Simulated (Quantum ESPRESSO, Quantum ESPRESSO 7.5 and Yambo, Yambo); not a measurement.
## A GW chain in Yambo: CdS (Greenockite)

How does a plane-wave GW calculation on CdS (Greenockite) run from the first input to the gap?

Program: Quantum ESPRESSO 7.5 and Yambo 5.3.0. Level of theory: PBE and many-body steps on it, plane waves. Results are calculated unless marked as measured.

**What was measured.**

- Gap 2.44 eV: direct optical gap from Tauc plot of (alpha h nu)^2; UV-Vis diffuse reflectance, Tauc plot; powder (hydrothermally grown snowflake-like CdS powder, without cocatalyst) (“Electric double layer-mediated polarization field for optimizing photogenerated carrier dynamics and thermodynamics”, 2023, pmc:10275871).

- Gap 2.5809 ± 0.0002 eV: A gap, Gamma7c-Gamma9v, natural isotopic composition; exciton reflectance; bulk crystal (natural CdS) (quoted in “Isotope dependence of band-gap energy”, 2008, arxiv:0807.2152).

- Gap 2.5963 ± 0.0002 eV: B gap, Gamma7c-Gamma7v, natural isotopic composition; exciton reflectance; bulk crystal (natural CdS) (quoted in “Isotope dependence of band-gap energy”, 2008, arxiv:0807.2152).

## Step 1: Starting point

The structure is hexagonal, space group P6_3mc (No. 186). The conventional cell has a = 4.137 Å, b = 4.137 Å, c = 6.714 Å, α = 90.00°, β = 90.00°, γ = 120.00°. Nearest to Cd lie 4 S at 2.52 to 2.53 Å. Nearest to S lie 4 Cd at 2.52 to 2.53 Å. Farther neighbours and most contacts between anions are not listed.

The cell and positions come from the Crystallography Open Database and are kept as given unless a step says otherwise.

## Step 2: Ground state

This step: Quantum ESPRESSO 7.5; DFT, PBE, plane waves, norm-conserving pseudopotentials.

The ground-state density comes first.

pw.in

```
&control
  calculation = 'scf'
  prefix = 'x'
  outdir = 'o'
  pseudo_dir = 'pseudo'
/
&system
  ibrav = 0
  nat = 4
  ntyp = 2
  ecutwfc = 94.0
  nbnd = 32
  force_symmorphic = .true.
/
&electrons
  conv_thr = 1e-10
  electron_maxstep = 80
  mixing_beta = 0.5
/
ATOMIC_SPECIES
  Cd 112.41 Cd.upf
  S 32.06 S.upf
CELL_PARAMETERS angstrom
  4.1370000000 -0.0000000000 0.0000000000
  -2.0685000000 3.5827470955 0.0000000000
  0.0000000000 0.0000000000 6.7144000000
ATOMIC_POSITIONS crystal
  Cd 0.6666666667 0.3333333333 0.0000000000
  Cd 0.3333333333 0.6666666667 0.5000000000
  S 0.6666666667 0.3333333333 0.3750000000
  S 0.3333333333 0.6666666667 0.8750000000
K_POINTS automatic
  6 6 4 0 0 0
```

Started as:

```sh
$ OMP_NUM_THREADS=1 mpirun -n 8 pw.x -nk 8 -in pw.in > pw.out
```

What it wrote:

```text
Program PWSCF v.7.5 starts

     This program is part of the open-source Quantum ESPRESSO suite
     for quantum simulation of materials; please cite
         "P. Giannozzi et al., J. Phys.:Condens. Matter 21 395502 (2009);
         "P. Giannozzi et al., J. Phys.:Condens. Matter 29 465901 (2017);
         "P. Giannozzi et al., J. Chem. Phys. 152 154105 (2020);
     in publications or presentations arising from this work. More details at
     Message from routine setup:
     using ibrav=0 with symmetry is DISCOURAGED, use correct ibrav instead

     G-vector sticks info

     bravais-lattice index     =            0
     lattice parameter (alat)  =       7.8178  a.u.
     unit-cell volume          =     671.5920 (a.u.)^3
     number of atoms/cell      =            4
     number of atomic types    =            2
     number of electrons       =        52.00
     number of Kohn-Sham states=           32
     kinetic-energy cutoff     =      94.0000  Ry
     charge density cutoff     =     376.0000  Ry
     scf convergence threshold =      1.0E-10
     mixing beta               =       0.5000
     number of iterations used =            8  plain     mixing
     Exchange-correlation= PBE
                           (   1   4   3   4   0   0   0)

     celldm(1)=   7.817797  celldm(2)=   0.000000  celldm(3)=   0.000000
     celldm(4)=   0.000000  celldm(5)=   0.000000  celldm(6)=   0.000000

     crystal axes: (cart. coord. in units of alat)
               a(1) = (   1.000000  -0.000000   0.000000 )
               a(2) = (  -0.500000   0.866025   0.000000 )
               a(3) = (   0.000000   0.000000   1.623012 )

     reciprocal axes: (cart. coord. in units 2 pi/alat)
               b(1) = (  1.000000  0.577350 -0.000000 )
               b(2) = (  0.000000  1.154701 -0.000000 )
               b(3) = ( -0.000000 -0.000000  0.616138 )
     Pseudo is Norm-conserving + core correction, Zval = 20.0
     Generated using ONCVPSP code by D. R. Hamann
     Using radial grid of 1368 points,  6 beta functions with:
     Pseudo is Norm-conserving + core correction, Zval =  6.0
     Generated using ONCVPSP code by D. R. Hamann
     Using radial grid of 1146 points,  6 beta functions with:
     Cd               20.00   112.41000     Cd( 1.00)
     S                 6.00    32.06000     S ( 1.00)

      6 Sym. Ops. (no inversion) found

   Cartesian axes

     site n.     atom                  positions (alat units)
         1        Cd     tau(   1) = (   0.5000000   0.2886751   0.0000000  )
         2        Cd     tau(   2) = (  -0.0000000   0.5773503   0.8115059  )
         3        S      tau(   3) = (   0.5000000   0.2886751   0.6086294  )
         4        S      tau(   4) = (  -0.0000000   0.5773503   1.4201354  )

     number of k points=    24
                       cart. coord. in units 2pi/alat
        k(    1) = (   0.0000000   0.0000000   0.0000000), wk =   0.0138889
        k(    2) = (   0.0000000   0.0000000   0.1540346), wk =   0.0277778
        k(    3) = (   0.0000000   0.0000000  -0.3080692), wk =   0.0138889
        k(    4) = (   0.0000000   0.1924501   0.0000000), wk =   0.0833333
        k(    5) = (   0.0000000   0.1924501   0.1540346), wk =   0.0833333
        k(    6) = (   0.0000000   0.1924501  -0.3080692), wk =   0.0833333
        k(    7) = (   0.0000000   0.3849002   0.0000000), wk =   0.0833333
        k(    8) = (   0.0000000   0.3849002   0.1540346), wk =   0.0833333
        k(    9) = (   0.0000000   0.3849002  -0.3080692), wk =   0.0833333
        k(   10) = (   0.0000000  -0.5773503   0.0000000), wk =   0.0416667
     [... 12 further rows ...]
        k(   23) = (   0.0000000  -0.3849002   0.1540346), wk =   0.0833333
        k(   24) = (  -0.1666667  -0.4811252   0.1540346), wk =   0.1666667

     Dense  grid:    82519 G-vectors     FFT dimensions: (  50,  50,  80)

     Initial potential from superposition of free atoms

     starting charge      51.9994, renormalised to      52.0000
     Starting wfcs are   28 randomized atomic wfcs +    4 random wfcs

     per-process dynamical memory:    69.1 Mb

     Self-consistent Calculation

     iteration #  1     ecut=    94.00 Ry     beta= 0.50

     Threshold (ethr) on eigenvalues was too large:
     Diagonalizing with lowered threshold

     total energy              =    -745.60171768 Ry
     estimated scf accuracy    <       0.24754499 Ry

     iteration #  2     ecut=    94.00 Ry     beta= 0.50

     total energy              =    -745.66523893 Ry
     estimated scf accuracy    <       0.02233529 Ry

     iteration #  3     ecut=    94.00 Ry     beta= 0.50

     total energy              =    -745.66853675 Ry
     estimated scf accuracy    <       0.00230240 Ry

     iteration #  4     ecut=    94.00 Ry     beta= 0.50

     total energy              =    -745.66868124 Ry
     estimated scf accuracy    <       0.00011106 Ry

     iteration #  5     ecut=    94.00 Ry     beta= 0.50

     total energy              =    -745.66869384 Ry
     estimated scf accuracy    <       0.00000444 Ry

     iteration #  6     ecut=    94.00 Ry     beta= 0.50

     total energy              =    -745.66869502 Ry
     estimated scf accuracy    <       0.00000055 Ry

     iteration #  7     ecut=    94.00 Ry     beta= 0.50

     total energy              =    -745.66869510 Ry
     estimated scf accuracy    <       0.00000006 Ry

     iteration #  8     ecut=    94.00 Ry     beta= 0.50

     total energy              =    -745.66869512 Ry
     estimated scf accuracy    <       0.00000006 Ry

     iteration #  9     ecut=    94.00 Ry     beta= 0.50

     total energy              =    -745.66869513 Ry
     estimated scf accuracy    <          1.4E-10 Ry

     iteration # 10     ecut=    94.00 Ry     beta= 0.50

     total energy              =    -745.66869513 Ry
     estimated scf accuracy    <          2.6E-10 Ry

     iteration # 11     ecut=    94.00 Ry     beta= 0.50

     total energy              =    -745.66869513 Ry
     estimated scf accuracy    <          1.0E-10 Ry

     iteration # 12     ecut=    94.00 Ry     beta= 0.50

     End of self-consistent calculation

          k = 0.0000 0.0000 0.0000 ( 10251 PWs)   bands (ev):

   -94.4090 -94.4089 -55.4734 -55.4734 -55.4732 -55.4732 -55.4732 -55.4726
    -5.4127  -4.9769  -0.7634  -0.7406  -0.7406  -0.6528  -0.6528  -0.3321
    -0.3321  -0.2402  -0.2402   0.1021   2.5541   6.1680   6.1680   6.8934
     6.9368   6.9368   8.1553   9.7404  13.3999  13.3999  13.7307  14.5084

          k = 0.0000 0.0000 0.1540 ( 10281 PWs)   bands (ev):

   -94.4090 -94.4089 -55.4734 -55.4734 -55.4732 -55.4732 -55.4732 -55.4727
    -5.3474  -5.0382  -0.7313  -0.7313  -0.7175  -0.6693  -0.6693  -0.3157
    -0.3157  -0.2506  -0.2506  -0.1730   3.1745   5.8990   6.2741   6.2741
     6.8170   6.8170   9.0411   9.8150  13.2483  13.4694  13.4694  14.0380

          k = 0.0000 0.0000-0.3081 ( 10360 PWs)   bands (ev):

   -94.4090 -94.4090 -55.4734 -55.4734 -55.4734 -55.4734 -55.4729 -55.4729
    -5.1908  -5.1908  -0.7038  -0.7038  -0.7038  -0.7038  -0.5359  -0.5359
    -0.2802  -0.2802  -0.2802  -0.2802   4.4695   4.4695   6.5387   6.5387
     6.5387   6.5387   9.7996   9.7996  13.1264  13.1265  13.7494  13.7494

          k = 0.0000 0.1925 0.0000 ( 10299 PWs)   bands (ev):

     [... further k-points ...]

     highest occupied, lowest unoccupied level (ev):     6.9368    8.1553

!    total energy              =    -745.66869513 Ry
     estimated scf accuracy    <          4.7E-12 Ry

     The total energy is the sum of the following terms:
     one-electron contribution =    -500.43563064 Ry
     hartree contribution      =     261.33160663 Ry
     xc contribution           =    -109.69435103 Ry
     ewald contribution        =    -396.87032009 Ry

     convergence has been achieved in  12 iterations

     XML data file, charge density, pseudopotentials, collected wavefunctions

=------------------------------------------------------------------------------=
   JOB DONE.
=------------------------------------------------------------------------------=
```

It took 37 s on 8 MPI ranks of Arm Neoverse V1, shared host; peak memory 0.99 GiB; 4.4 min of CPU time.

Numbers from this step:

* total energy: -10145.3394 eV
* gap: 1.219 eV
* k of the valence top: 0, 0, 0
* k of the conduction bottom: 0, 0, 0
* least direct gap: 1.219 eV

The gap is direct, at Γ.

## Step 3: Bands along the symmetry lines

Levels along a band path, at the cheap level, show where the edges lie and whether the meshes to come will hold them.

pw.in

```
&control
  calculation = 'bands'
  prefix = 'x'
  outdir = 'o'
  pseudo_dir = 'pseudo'
/
&system
  ibrav = 0
  nat = 4
  ntyp = 2
  ecutwfc = 94.0
  nbnd = 32
  force_symmorphic = .true.
/
&electrons
  conv_thr = 1e-9
  electron_maxstep = 80
  diago_full_acc = .true.
  diago_thr_init = 5e-6
/
ATOMIC_SPECIES
  Cd 112.41 Cd.upf
  S 32.06 S.upf
CELL_PARAMETERS angstrom
  4.1370000000 -0.0000000000 0.0000000000
  -2.0685000000 3.5827470955 0.0000000000
  0.0000000000 0.0000000000 6.7144000000
ATOMIC_POSITIONS crystal
  Cd 0.6666666667 0.3333333333 0.0000000000
  Cd 0.3333333333 0.6666666667 0.5000000000
  S 0.6666666667 0.3333333333 0.3750000000
  S 0.3333333333 0.6666666667 0.8750000000
K_POINTS crystal
  75
  0.00000000 0.00000000 0.00000000 1
  0.06250000 0.00000000 0.00000000 1
  0.12500000 0.00000000 0.00000000 1
  0.18750000 0.00000000 0.00000000 1
  0.25000000 0.00000000 0.00000000 1
  0.31250000 0.00000000 0.00000000 1
  0.37500000 0.00000000 0.00000000 1
  0.43750000 0.00000000 0.00000000 1
  0.50000000 0.00000000 0.00000000 1
  0.47916667 0.04166667 0.00000000 1
  0.45833333 0.08333333 0.00000000 1
  0.43750000 0.12500000 0.00000000 1
  0.41666666 0.16666666 0.00000000 1
  0.39583333 0.20833333 0.00000000 1
  0.37500000 0.25000000 0.00000000 1
  0.35416666 0.29166666 0.00000000 1
  0.33333333 0.33333333 0.00000000 1
  0.29166666 0.29166666 0.00000000 1
  0.25000000 0.25000000 0.00000000 1
  0.20833333 0.20833333 0.00000000 1
  0.16666666 0.16666666 0.00000000 1
  0.12500000 0.12500000 0.00000000 1
  0.08333333 0.08333333 0.00000000 1
  0.04166667 0.04166667 0.00000000 1
  0.00000000 0.00000000 0.00000000 1
  0.00000000 0.00000000 0.06250000 1
  0.00000000 0.00000000 0.12500000 1
  0.00000000 0.00000000 0.18750000 1
  0.00000000 0.00000000 0.25000000 1
  0.00000000 0.00000000 0.31250000 1
  0.00000000 0.00000000 0.37500000 1
  0.00000000 0.00000000 0.43750000 1
  0.00000000 0.00000000 0.50000000 1
  0.06250000 0.00000000 0.50000000 1
  0.12500000 0.00000000 0.50000000 1
  0.18750000 0.00000000 0.50000000 1
  0.25000000 0.00000000 0.50000000 1
  0.31250000 0.00000000 0.50000000 1
  0.37500000 0.00000000 0.50000000 1
  0.43750000 0.00000000 0.50000000 1
  0.50000000 0.00000000 0.50000000 1
  0.47916667 0.04166667 0.50000000 1
  0.45833333 0.08333333 0.50000000 1
  0.43750000 0.12500000 0.50000000 1
  0.41666666 0.16666666 0.50000000 1
  0.39583333 0.20833333 0.50000000 1
  0.37500000 0.25000000 0.50000000 1
  0.35416666 0.29166666 0.50000000 1
  0.33333333 0.33333333 0.50000000 1
  0.29166666 0.29166666 0.50000000 1
  0.25000000 0.25000000 0.50000000 1
  0.20833333 0.20833333 0.50000000 1
  0.16666666 0.16666666 0.50000000 1
  0.12500000 0.12500000 0.50000000 1
  0.08333333 0.08333333 0.50000000 1
  0.04166667 0.04166667 0.50000000 1
  0.00000000 0.00000000 0.50000000 1
  0.50000000 0.00000000 0.50000000 1
  0.50000000 0.00000000 0.43750000 1
  0.50000000 0.00000000 0.37500000 1
  0.50000000 0.00000000 0.31250000 1
  0.50000000 0.00000000 0.25000000 1
  0.50000000 0.00000000 0.18750000 1
  0.50000000 0.00000000 0.12500000 1
  0.50000000 0.00000000 0.06250000 1
  0.50000000 0.00000000 0.00000000 1
  0.33333333 0.33333333 0.50000000 1
  0.33333333 0.33333333 0.43750000 1
  0.33333333 0.33333333 0.37500000 1
  0.33333333 0.33333333 0.31250000 1
  0.33333333 0.33333333 0.25000000 1
  0.33333333 0.33333333 0.18750000 1
  0.33333333 0.33333333 0.12500000 1
  0.33333333 0.33333333 0.06250000 1
  0.33333333 0.33333333 0.00000000 1
```

What it wrote:

```text
[banner, memory and clock lines left out]
Program PWSCF v.7.5 starts

     Atomic positions and unit cell read from directory:
     o/x.save/

     Message from routine setup:
     using ibrav=0 with symmetry is DISCOURAGED, use correct ibrav instead

     G-vector sticks info

     bravais-lattice index     =            0
     lattice parameter (alat)  =       7.8178  a.u.
     unit-cell volume          =     671.5920 (a.u.)^3
     number of atoms/cell      =            4
     number of atomic types    =            2
     number of electrons       =        52.00
     number of Kohn-Sham states=           32
     kinetic-energy cutoff     =      94.0000  Ry
     charge density cutoff     =     376.0000  Ry
     Exchange-correlation= PBE
                           (   1   4   3   4   0   0   0)

     celldm(1)=   7.817797  celldm(2)=   0.000000  celldm(3)=   0.000000
     celldm(4)=   0.000000  celldm(5)=   0.000000  celldm(6)=   0.000000

     crystal axes: (cart. coord. in units of alat)
               a(1) = (   1.000000  -0.000000   0.000000 )
               a(2) = (  -0.500000   0.866025   0.000000 )
               a(3) = (   0.000000   0.000000   1.623012 )

     reciprocal axes: (cart. coord. in units 2 pi/alat)
               b(1) = (  1.000000  0.577350 -0.000000 )
               b(2) = (  0.000000  1.154701 -0.000000 )
               b(3) = ( -0.000000 -0.000000  0.616138 )
     Pseudo is Norm-conserving + core correction, Zval = 20.0
     Generated using ONCVPSP code by D. R. Hamann
     Using radial grid of 1368 points,  6 beta functions with:
     Pseudo is Norm-conserving + core correction, Zval =  6.0
     Generated using ONCVPSP code by D. R. Hamann
     Using radial grid of 1146 points,  6 beta functions with:
     Cd               20.00   112.41000     Cd( 1.00)
     S                 6.00    32.06000     S ( 1.00)

      6 Sym. Ops. (no inversion) found

   Cartesian axes

     site n.     atom                  positions (alat units)
         1        Cd     tau(   1) = (   0.5000000   0.2886751   0.0000000  )
         2        Cd     tau(   2) = (  -0.0000000   0.5773503   0.8115059  )
         3        S      tau(   3) = (   0.5000000   0.2886751   0.6086294  )
         4        S      tau(   4) = (  -0.0000000   0.5773503   1.4201354  )

     number of k points=    75
                       cart. coord. in units 2pi/alat
        k(    1) = (   0.0000000   0.0000000   0.0000000), wk =   0.0266667
        k(    2) = (   0.0625000   0.0360844   0.0000000), wk =   0.0266667
        k(    3) = (   0.1250000   0.0721688   0.0000000), wk =   0.0266667
[...]
[... 63 further rows ...]
        k(   74) = (   0.3333333   0.5773503   0.0385087), wk =   0.0266667
        k(   75) = (   0.3333333   0.5773503   0.0000000), wk =   0.0266667

     Dense  grid:    82519 G-vectors     FFT dimensions: (  50,  50,  80)

     The potential is recalculated from file :
     o/x.save/charge-density

     Starting wfcs are   28 randomized atomic wfcs +    4 random wfcs

     Band Structure Calculation

     End of band structure calculation

          k = 0.0000 0.0000 0.0000 ( 10251 PWs)   bands (ev):

   -94.4090 -94.4090 -55.4734 -55.4734 -55.4733 -55.4733 -55.4732 -55.4726
    -5.4127  -4.9769  -0.7634  -0.7406  -0.7406  -0.6528  -0.6528  -0.3321
    -0.3321  -0.2403  -0.2403   0.1021   2.5541   6.1680   6.1680   6.8934
[...]
k = 0.0625 0.0361 0.0000 ( 10277 PWs)   bands (ev):

[...]
k = 0.1250 0.0722 0.0000 ( 10279 PWs)   bands (ev):

[...]
k = 0.3333 0.5774 0.0385 ( 10365 PWs)   bands (ev):

[...]
k = 0.3333 0.5774 0.0000 ( 10374 PWs)   bands (ev):

[...]
-0.3134  -0.2552   0.2380   0.2380   3.2662   3.2662   3.8492   5.0814
     5.0814   5.3223  11.5747  12.0445  12.0445  14.0947  14.3653  14.3653

     XML data file, pseudopotentials, collected wavefunctions
```

Elapsed: 30 s, on 8 MPI ranks; peak memory 0.8 GiB.

Numbers from this step:

```
gap                        : 1.219 eV
k of the valence top       : 0, 0, 0
k of the conduction bottom : 0, 0, 0
least direct gap           : 1.219 eV
```

The gap is 1.219 eV, as in the run before at this level.

The electronic bands at the labelled points (eV, zero at the top of the highest filled band):

```
    point  band 23  band 24  band 25  band 26  band 27  band 28  band 29  band 30
        Γ    -0.77    -0.04     0.00     0.00     1.22     2.80     6.46     6.46
  halfway    -1.93    -1.37    -0.50    -0.37     2.99     4.01     5.50     6.41
        M    -2.65    -1.88    -1.30    -0.74     3.73     3.89     5.11     6.41
  halfway    -2.70    -2.18    -1.45    -1.20     4.34     4.71     4.93     6.46
        K    -3.09    -1.86    -1.86    -1.61     4.64     5.11     5.11     7.16
  halfway    -2.37    -1.66    -0.66    -0.62     3.42     4.54     5.56     5.80
        Γ    -0.77    -0.04     0.00     0.00     1.22     2.80     6.46     6.46
  halfway    -0.66    -0.66    -0.12    -0.12     2.10     2.88     6.31     6.53
        A    -0.40    -0.40    -0.40    -0.40     2.86     2.86     6.19     6.19
  halfway    -1.33    -1.33    -0.89    -0.89     3.83     3.83     5.42     5.42
        L    -1.34    -1.34    -1.33    -1.33     3.49     3.49     5.39     5.39
  halfway    -1.95    -1.95    -1.17    -1.17     4.02     4.02     5.73     5.73
        H    -2.41    -2.41    -1.12    -1.12     4.41     4.41     6.10     6.10
  halfway    -1.35    -1.35    -1.19    -1.19     4.16     4.16     5.42     5.42
        A    -0.40    -0.40    -0.40    -0.40     2.86     2.86     6.19     6.19
jump to L    -1.34    -1.34    -1.33    -1.33     3.49     3.49     5.39     5.39
  halfway    -2.14    -1.72    -1.12    -0.92     3.33     3.92     5.59     5.64
        M    -2.65    -1.88    -1.30    -0.74     3.73     3.89     5.11     6.41
jump to H    -2.41    -2.41    -1.12    -1.12     4.41     4.41     6.10     6.10
  halfway    -2.90    -1.87    -1.48    -1.48     4.80     4.80     5.08     6.75
        K    -3.09    -1.86    -1.86    -1.61     4.64     5.11     5.11     7.16
```

(Part 1 of 3 ends here.)

[Paths, hosts, dates, memory and timing lines, banners, echoed tables and standing remarks are left out of the program output.]

[Logs are printed without paths, hosts, clocks, repeated set-up lines and the standing remarks that a program may print on its own settings, such as how far it seeks lower states.]

[Runs of the session that timed out or met a known fault of the program may be left out.]

[Hosts, paths, dates, database ids (printed as entryN), source tags and the programs' standing remarks are cut or masked in the printed files.]
